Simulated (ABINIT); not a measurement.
# BaTe (Fm-3m): G0W0 with and without spin-orbit coupling

Aim: spinor G0W0 for BaTe (Fm-3m) beside the scalar-relativistic result.

Main program and level: ABINIT 10.8.3; PBE and many-body steps on it, plane waves.

The database entry behind the starting cell differs from later determinations by our own check (about 0.2 % short), so it need not match the best structure at ambient conditions.

## (1) The structure

The structure is cubic, space group Fm-3m (No. 225). The conventional cell has a = 6.986 Å, b = 6.986 Å, c = 6.986 Å, α = 90.00°, β = 90.00°, γ = 90.00°. Nearest to Ba lie 6 Te at 3.49 Å. Nearest to Te lie 6 Ba at 3.49 Å. Farther neighbours and most contacts between anions are not listed.

Structure file:

```cif
data_structure
_symmetry_space_group_name_H-M 'Fm-3m'
_symmetry_Int_Tables_number 225
_cell_length_a 6.9860
_cell_length_b 6.9860
_cell_length_c 6.9860
_cell_angle_alpha 90.000
_cell_angle_beta 90.000
_cell_angle_gamma 90.000
_cell_volume 340.95
loop_
_atom_site_label
_atom_site_type_symbol
_atom_site_symmetry_multiplicity
_atom_site_Wyckoff_symbol
_atom_site_fract_x
_atom_site_fract_y
_atom_site_fract_z
_atom_site_occupancy
Ba1 Ba 4 a 0.00000 0.00000 0.00000 1
Te1 Te 4 b 0.50000 0.00000 0.00000 1
```

The cell and positions come from the Crystallography Open Database and are kept as given unless a step says otherwise. Spin-orbit coupling is left out unless a step names it.

## (2) Empty states on the mesh, 2×2×2 mesh, 62 bands

This step: ABINIT 10.8.3; DFT, PBE, plane waves, norm-conserving pseudopotentials.

The sums over transitions need many empty states on a uniform mesh; this step solves for them.

The input, run.abi:

```
acell 3*1.0 Angstrom
rprim 
  -0.000000000000 3.493000000000 3.493000000000
  3.493000000000 -0.000000000000 3.493000000000
  3.493000000000 3.493000000000 -0.000000000000
ntypat 2
znucl 56 52
natom 2
typat 1 2
xred 
  0.000000000000 0.000000000000 0.000000000000
  0.500000000000 0.500000000000 0.500000000000
pp_dirpath "pseudos"
pseudos "Ba.upf, Te.upf"
ecut 39
ngkpt 2 2 2
nshiftk 1
shiftk 0 0 0
kptopt 1
chksymbreak 0
iscf -2
irdden 1
istwfk *1
nband 62
nbdbuf 4
tolwfr 1e-09
nstep 60
prtvol 0
indata_prefix "in"
outdata_prefix "out"
tmpdata_prefix "tmp"
```

Started as:

```bash
> OMP_NUM_THREADS=1 mpirun -n 3 abinit run.abi > log
```

Numbers of over 12 decimals in the logs are rounded to 6 here.

The program printed:

```text
.Version 10.8.3 of ABINIT. v10.8.2 released Aug 2026.

 Symmetries : space group Fm -3 m (#225); Bravais cF (face-center cubic)
[... echo of the input left out ...]
== DATASET  1 ==================================================================
-   mpi_nproc: 3, omp_nthreads: 1 (-1 if OMP is not activated)

--- !DatasetInfo
iteration_state: {dtset: 1, }
dimensions: {natom: 2, nkpt: 3, mband: 62, nsppol: 1, nspinor: 1, nspden: 1, mpw: 6735, }
cutoff_energies: {ecut:  39.0, pawecutdg:  -1.0, }
[...]
0.85186    0.85186    0.85186    0.89807    0.89807    0.89807    0.90466    0.90466
   1.03094    1.03094    1.03094    1.07492    1.07492    1.07492    1.08357    1.13937
   1.13937    1.13937    1.14667    1.18360    1.18360    1.18360
 prteigrs : prtvol=0 or 1, do not print more k-points.

== END DATASET(S) ==============================================================
================================================================================

 -outvars: echo values of variables after computation  --------
            nband          62
             nkpt           3
          spgroup         225
 [... the other variables as echoed above ...]

 Calculation completed.
```

Elapsed: 14 s, on 3 MPI ranks of Intel Xeon Platinum 8375C at 2.90GHz (Ice Lake), shared host; peak memory 0.28 GiB; 42 s of CPU time.

This step gave:

```yaml
gap: 1.593 eV
k_of_the_valence_top: 0, 0, 0
k_of_the_conduction_bottom: 0.5, 0.5, 0
least_direct_gap: 1.946 eV
k_points_computed: 3
lowest_point_of_the_top_converged_band_above_the_valence_top: 26.38 eV
```

On this mesh the gap is 1.593 eV.

The density comes from a self-consistent run that is not shown.

## (3) Screening, 2×2×2 mesh, 58 bands, screening to 98 eV

The RPA dielectric matrix is built and inverted for each q.

This step: RPA screening on PBE, plane waves, norm-conserving pseudopotentials.

run.abi, as its differences from that of step 2:

```diff
@@ -20,10 +20,11 @@
 chksymbreak 0
-iscf -2
-irdden 1
 istwfk *1
-nband 62
-nbdbuf 4
-tolwfr 1e-09
-nstep 60
-prtvol 0
+occopt 1
+irdwfk 1
+optdriver 3
+nband 58
+ecuteps 3.6
+inclvkb 0
+awtr 1
+symchi 1
 indata_prefix "in"
```

Started as:

```bash
> OMP_NUM_THREADS=1 mpirun -n 4 abinit run.abi > log
```

The program printed:

```text
.Version 10.8.3 of ABINIT. v10.8.2 released Aug 2026.

 Symmetries : space group Fm -3 m (#225); Bravais cF (face-center cubic)
[... echo of the input left out ...]
== DATASET  1 ==================================================================
-   mpi_nproc: 4, omp_nthreads: 1 (-1 if OMP is not activated)

--- !DatasetInfo
iteration_state: {dtset: 1, }
dimensions: {natom: 2, nkpt: 3, mband: 58, nsppol: 1, nspinor: 1, nspden: 1, mpw: 6735, }
cutoff_energies: {ecut:  39.0, pawecutdg:  -1.0, }
electrons: {nelect:   3.40000000E+01, charge:   0.00000000E+00, occopt:   1.00000000E+00, tsmear:   1.00000000E-02, }

 SCREENING: Calculation of the susceptibility and dielectric matrices

 Based on a program developped by R.W. Godby, V. Olevano, G. Onida, and L. Reining.
 Incorporated in ABINIT by V. Olevano, G.-M. Rignanese, and M. Torrent.
.Using double precision arithmetic ; gwpc =  8

[... cell and pseudopotentials left out ...]
--------------------------------------------------------------------------------

 ==== K-mesh for the wavefunctions ====
 Number of points in the irreducible wedge :     3
[... list of points left out ...]
 Together with 48 symmetry operations and time-reversal symmetry
 yields     8 points in the full Brillouin Zone.

 ==== Q-mesh for the screening function ====
 Number of points in the irreducible wedge :     3
[... list of points left out ...]
 Together with 48 symmetry operations and time-reversal symmetry
 yields     8 points in the full Brillouin Zone.

 setmesh: FFT mesh size selected  =    36x   36x   36
          total number of points  =        46656

 vcoul_init : cutoff-mode = AUXILIARY_FUNCTION
 q-points for optical limit:   1
     1)      0.000010    0.000020    0.000030

- screening: taking advantage of time-reversal symmetry
- Maximum band index for partially occupied states nbvw = 17
- Remaining bands to be divided among processors   nbcw = 41
- Number of bands treated by each node ~10

 Number of electrons calculated from density =   34.0000; Expected =   34.0000
 average of density, n =  0.059109
 r_s =    1.5925
 omega_plasma =   23.4522 [eV]

 calculating chi0 at frequencies [eV] :
  1    0.000000E+00    0.000000E+00
  2    0.000000E+00    2.345222E+01

--------------------------------------------------------------------------------
  q-point number  1        q = ( 0.000000, 0.000000, 0.000000) [r.l.u.]
--------------------------------------------------------------------------------
[... chi0 elements left out ...]
 For q-point:  0.000010 0.000020 0.000030
  dielectric constant =  11.9962
  dielectric constant without local fields =  14.6218

  Average fulfillment of the sum rule on Im[epsilon] for q-point    1 :     36.39  [%]
[... wings left out ...]
  q-point number  2        q = ( 0.500000, 0.000000, 0.000000) [r.l.u.]
--------------------------------------------------------------------------------
[... chi0 elements left out ...]
  Average fulfillment of the sum rule on Im[epsilon] for q-point    2 :     45.13  [%]

 [... 1 further q-points ...]
```

Elapsed: 4.6 s, on 4 MPI ranks; peak memory 0.7 GiB.

Numbers from this step:

- ε∞ with local fields, on this mesh, along the program's q direction: 12.00
- the same without local fields: 14.62
- plasma frequency: 23.45 eV
- plane waves in the screening matrix: 169

Local fields lower ε∞ by 18 %. On a Γ-centred mesh this coarse the value itself is usually too large, while a short band sum pulls it down.

## (4) Scalar-relativistic

The self-energy is evaluated for the states that the input lists, and the levels follow from it, in one-shot runs by the linearised quasiparticle equation.

This step: G0W0 on PBE, plane waves, norm-conserving pseudopotentials.

run.abi, as its differences from that of step 3:

```diff
@@ -23,8 +23,17 @@
 irdwfk 1
-optdriver 3
+optdriver 4
 nband 58
+gwcalctyp 0
+ecutsigx 39
+symsigma 1
+nkptgw 2
+kptgw 
+  0.0000000000 0.0000000000 0.0000000000
+  0.5000000000 0.5000000000 0.0000000000
+bdgw 
+  15 21
+  16 19
 ecuteps 3.6
-inclvkb 0
-awtr 1
-symchi 1
+irdscr 1
+ppmodel 1
 indata_prefix "in"
```

The program printed:

```text
.Version 10.8.3 of ABINIT. v10.8.2 released Aug 2026.

 Symmetries : space group Fm -3 m (#225); Bravais cF (face-center cubic)
[... echo of the input left out ...]
== DATASET  1 ==================================================================
-   mpi_nproc: 4, omp_nthreads: 1 (-1 if OMP is not activated)

--- !DatasetInfo
iteration_state: {dtset: 1, }
dimensions: {natom: 2, nkpt: 3, mband: 58, nsppol: 1, nspinor: 1, nspden: 1, mpw: 6735, }
cutoff_energies: {ecut:  39.0, pawecutdg:  -1.0, }
electrons: {nelect:   3.40000000E+01, charge:   0.00000000E+00, occopt:   1.00000000E+00, tsmear:   1.00000000E-02, }

 SIGMA: Calculation of the GW corrections

 Based on a program developped by R.W. Godby, V. Olevano, G. Onida, and L. Reining.
 Incorporated in ABINIT by V. Olevano, G.-M. Rignanese, and M. Torrent.
.Using double precision arithmetic ; gwpc =  8

[... cell and pseudopotentials left out ...]
--------------------------------------------------------------------------------

 ==== K-mesh for the wavefunctions ====
 Number of points in the irreducible wedge :     3
[... list of points left out ...]
 Together with 48 symmetry operations and time-reversal symmetry
 yields     8 points in the full Brillouin Zone.

 ==== Q-mesh for screening function ====
 Number of points in the irreducible wedge :     3
[... list of points left out ...]
 Together with 48 symmetry operations and time-reversal symmetry
 yields     8 points in the full Brillouin Zone.

 vcoul_init : cutoff-mode = AUXILIARY_FUNCTION
 q-points for optical limit:   1
     1)      0.000010    0.000020    0.000030
 setmesh: FFT mesh size selected  =    54x   54x   54
          total number of points  =       157464

 Number of electrons calculated from density =   34.0000; Expected =   34.0000
 average of density, n =  0.059109
 r_s =    1.5925
 omega_plasma =   23.4522 [eV]

 === KS Band Gaps ===
  >>>> For spin  1
   Minimum direct gap =   1.9461 [eV], located at k-point      :   0.5000  0.5000  0.0000
   Fundamental gap    =   1.5929 [eV], Top of valence bands at :   0.0000  0.0000  0.0000
                                       Bottom of conduction at :   0.5000  0.5000  0.0000
 SIGMA fundamental parameters:
 PLASMON POLE MODEL  1
 number of plane-waves for SigmaX                 6735
 number of plane-waves for SigmaC and W            169
 number of plane-waves for wavefunctions          6735
 number of bands                                    58
 number of independent spin polarizations            1
 number of spinorial components                      1
 number of k-points in IBZ                           3
 number of q-points in IBZ                           3
 number of symmetry operations                      48
 number of k-points in BZ                            8
 number of q-points in BZ                            8
 number of frequencies for dSigma/dE                 9
 frequency step for dSigma/dE [eV]                0.25
 number of omega for Sigma on real axis              0
 max omega for Sigma on real axis  [eV]           0.00
 zcut for avoiding poles [eV]                     0.10

 EPSILON^-1 parameters (SCR file):
 dimension of the eps^-1 matrix on file            169
 dimension of the eps^-1 matrix used               169
 number of plane-waves for wavefunctions          6735
 number of bands                                    58
 number of q-points in IBZ                           3
 number of frequencies                               2
 number of real frequencies                          1
 number of imag frequencies                          1

 matrix elements of self-energy operator (all in [eV])

 Perturbative Calculation

--- !SelfEnergy_ee
iteration_state: {dtset: 1, }
kpoint     : [   0.000,    0.000,    0.000, ]
spin       : 1
KS_gap     :    3.003
QP_gap     :    3.582
Delta_QP_KS:    0.579
data: !SigmaeeData |
     Band     E0 <VxcDFT>   SigX SigC(E0)      Z dSigC/dE  Sig(E)    E-E0       E
       15   4.622 -12.387 -14.410   2.138   0.803  -0.246 -12.294   0.093   4.714
       16   4.622 -12.387 -14.410   2.138   0.803  -0.246 -12.294   0.093   4.714
       17   4.622 -12.387 -14.410   2.138   0.803  -0.246 -12.294   0.093   4.714
       18   7.625  -8.366  -4.204  -3.350   0.827  -0.209  -7.694   0.672   8.297
       19   7.634  -8.491  -4.156  -3.447   0.813  -0.230  -7.768   0.722   8.356
       20   7.634  -8.491  -4.156  -3.447   0.813  -0.230  -7.768   0.722   8.356
       21   7.634  -8.491  -4.156  -3.447   0.813  -0.230  -7.768   0.722   8.356

--- !SelfEnergy_ee
iteration_state: {dtset: 1, }
kpoint     : [   0.500,    0.500,    0.000, ]
spin       : 1
KS_gap     :    1.946
QP_gap     :    2.434
Delta_QP_KS:    0.488
data: !SigmaeeData |
     Band     E0 <VxcDFT>   SigX SigC(E0)      Z dSigC/dE  Sig(E)    E-E0       E
       16   4.269 -12.020 -14.129   2.117   0.802  -0.246 -12.014   0.006   4.275
       17   4.269 -12.020 -14.129   2.117   0.802  -0.246 -12.014   0.006   4.275
       18   6.215  -7.585  -3.746  -3.235   0.818  -0.222  -7.091   0.494   6.709
       19   9.155 -10.519  -5.735  -3.400   0.810  -0.235  -9.398   1.121  10.275

== END DATASET(S) ==============================================================
================================================================================

 -outvars: echo values of variables after computation  --------
           etotal      0.0000000000E+00
            nband          58
             nkpt           3
          spgroup         225
 [... the other variables as echoed above ...]

 Calculation completed.
```

Run time: 5.3 s. Hardware: 4 MPI ranks; peak memory 0.65 GiB.

Numbers from this step:

```
G0W0 gap on the points computed              : 1.995 eV
starting gap on the mesh                     : 1.593 eV
k of the valence top                         : 0, 0, 0
k of the conduction bottom                   : 0.5, 0.5, 0
Z at the valence top                         : 0.803
Z at the conduction bottom                   : 0.818
least direct G0W0 gap on the computed points : 2.434 eV
```

The gap on the mesh goes from 1.59 eV to 1.99 eV, a correction of +0.40 eV.

## (5) Empty states on the mesh, 2×2×2 mesh, 126 bands

This step: DFT, PBE with spin-orbit coupling, plane waves, norm-conserving pseudopotentials.

run.abi, as its differences from that of step 4:

```diff
@@ -15,2 +15,3 @@
 ecut 39
+nspinor 2
 ngkpt 2 2 2
@@ -20,20 +21,10 @@
 chksymbreak 0
+iscf -2
+irdden 1
 istwfk *1
-occopt 1
-irdwfk 1
-optdriver 4
-nband 58
-gwcalctyp 0
-ecutsigx 39
-symsigma 1
-nkptgw 2
-kptgw 
-  0.0000000000 0.0000000000 0.0000000000
-  0.5000000000 0.5000000000 0.0000000000
-bdgw 
-  15 21
-  16 19
-ecuteps 3.6
-irdscr 1
-ppmodel 1
+nband 126
+nbdbuf 10
+tolwfr 1e-09
+nstep 60
+prtvol 0
 indata_prefix "in"
```

Started as:

```bash
> OMP_NUM_THREADS=1 mpirun -n 3 abinit run.abi > log
```

The program printed:

```text
.Version 10.8.3 of ABINIT. v10.8.2 released Aug 2026.

 Symmetries : space group Fm -3 m (#225); Bravais cF (face-center cubic)
[... echo of the input left out ...]
== DATASET  1 ==================================================================
-   mpi_nproc: 3, omp_nthreads: 1 (-1 if OMP is not activated)

--- !DatasetInfo
iteration_state: {dtset: 1, }
dimensions: {natom: 2, nkpt: 3, mband: 126, nsppol: 1, nspinor: 2, nspden: 1, mpw: 6735, }
cutoff_energies: {ecut:  39.0, pawecutdg:  -1.0, }
[...]
1.15275    1.15275    1.18294    1.18294    1.18294    1.18294    1.18294    1.18294
   1.24292    1.24292    1.24436    1.24436    1.24436    1.24436    1.25360    1.25360
   1.25360    1.25360    1.25526    1.25526    1.29519    1.29532
 prteigrs : prtvol=0 or 1, do not print more k-points.

== END DATASET(S) ==============================================================
================================================================================

 -outvars: echo values of variables after computation  --------
            nband         126
             nkpt           3
          spgroup         225
 [... the other variables as echoed above ...]

 Calculation completed.
```

Run time: 81 s. Hardware: 3 MPI ranks; peak memory 0.4 GiB.

Numbers from this step:

```yaml
gap: 1.261 eV
k_of_the_valence_top: 0, 0, 0
k_of_the_conduction_bottom: 0.5, 0.5, 0
least_direct_gap: 1.630 eV
k_points_computed: 3
lowest_point_of_the_top_converged_band_above_the_valence_top: 28.82 eV
```

On this mesh the gap is 1.261 eV.

The density comes from a self-consistent run that is not shown, made with spin-orbit coupling and fully relativistic files.

## (6) Screening, 2×2×2 mesh, 116 bands, screening to 98 eV

This step: RPA screening on PBE with spin-orbit coupling, plane waves, norm-conserving pseudopotentials.

run.abi, as its differences from that of step 5:

```diff
@@ -21,10 +21,11 @@
 chksymbreak 0
-iscf -2
-irdden 1
 istwfk *1
-nband 126
-nbdbuf 10
-tolwfr 1e-09
-nstep 60
-prtvol 0
+occopt 1
+irdwfk 1
+optdriver 3
+nband 116
+ecuteps 3.6
+inclvkb 0
+awtr 1
+symchi 1
 indata_prefix "in"
```

Started as:

```bash
> OMP_NUM_THREADS=1 mpirun -n 4 abinit run.abi > log
```

The program printed:

```text
.Version 10.8.3 of ABINIT. v10.8.2 released Aug 2026.

 Symmetries : space group Fm -3 m (#225); Bravais cF (face-center cubic)
[... echo of the input left out ...]
== DATASET  1 ==================================================================
-   mpi_nproc: 4, omp_nthreads: 1 (-1 if OMP is not activated)

--- !DatasetInfo
iteration_state: {dtset: 1, }
dimensions: {natom: 2, nkpt: 3, mband: 116, nsppol: 1, nspinor: 2, nspden: 1, mpw: 6735, }
cutoff_energies: {ecut:  39.0, pawecutdg:  -1.0, }
electrons: {nelect:   3.40000000E+01, charge:   0.00000000E+00, occopt:   1.00000000E+00, tsmear:   1.00000000E-02, }

 SCREENING: Calculation of the susceptibility and dielectric matrices

 Based on a program developped by R.W. Godby, V. Olevano, G. Onida, and L. Reining.
 Incorporated in ABINIT by V. Olevano, G.-M. Rignanese, and M. Torrent.
.Using double precision arithmetic ; gwpc =  8

[... cell and pseudopotentials left out ...]
--------------------------------------------------------------------------------

 ==== K-mesh for the wavefunctions ====
 Number of points in the irreducible wedge :     3
[... list of points left out ...]
 Together with 48 symmetry operations and time-reversal symmetry
 yields     8 points in the full Brillouin Zone.

 ==== Q-mesh for the screening function ====
 Number of points in the irreducible wedge :     3
[... list of points left out ...]
 Together with 48 symmetry operations and time-reversal symmetry
 yields     8 points in the full Brillouin Zone.

 setmesh: FFT mesh size selected  =    36x   36x   36
          total number of points  =        46656

 vcoul_init : cutoff-mode = AUXILIARY_FUNCTION
 q-points for optical limit:   1
     1)      0.000010    0.000020    0.000030

- screening: taking advantage of time-reversal symmetry
- Maximum band index for partially occupied states nbvw = 34
- Remaining bands to be divided among processors   nbcw = 82
- Number of bands treated by each node ~20

 Number of electrons calculated from density =   34.0000; Expected =   34.0000
 average of density, n =  0.059109
 r_s =    1.5925
 omega_plasma =   23.4522 [eV]

 calculating chi0 at frequencies [eV] :
  1    0.000000E+00    0.000000E+00
  2    0.000000E+00    2.345222E+01

--------------------------------------------------------------------------------
  q-point number  1        q = ( 0.000000, 0.000000, 0.000000) [r.l.u.]
--------------------------------------------------------------------------------
[... chi0 elements left out ...]
 For q-point:  0.000010 0.000020 0.000030
  dielectric constant =  13.2044
  dielectric constant without local fields =  16.0287

  Average fulfillment of the sum rule on Im[epsilon] for q-point    1 :     38.96  [%]
[... wings left out ...]
  q-point number  2        q = ( 0.500000, 0.000000, 0.000000) [r.l.u.]
--------------------------------------------------------------------------------
[... chi0 elements left out ...]
  Average fulfillment of the sum rule on Im[epsilon] for q-point    2 :     46.30  [%]

 [... 1 further q-points ...]
```

Wall time 19 s (4 MPI ranks); peak memory 1.5 GiB.

Numbers from this step:

```yaml
eps_infinity_with_local_fields_on_this_mesh_along_the_program_s_q_direction: 13.20
the_same_without_local_fields: 16.03
plasma_frequency: 23.45 eV
plane_waves_in_the_screening_matrix: 169
```

[end of part 1 of 2]

[Paths, hosts, dates, memory and timing lines, banners, echoed tables and standing remarks are left out of the program output.]

[Logs are printed without paths, hosts, clocks, repeated set-up lines and the standing remarks that a program may print on its own settings, such as how far it seeks lower states.]

[Runs of the session that timed out or met a known fault of the program may be left out.]

[Hosts, paths, dates, database ids (printed as entryN), source tags and the programs' standing remarks are cut or masked in the printed files.]

[G0W0 gaps are taken among the corrected bands and points alone; a level outside them can change the order at an edge.]

[Where the unnamed code stands beside ABINIT at settings called matched, ABINIT's density can come from a denser mesh and the files from another edition; pairs whose starting gaps differed by over 0.03 eV were left out, so agreement reads better than it is.]
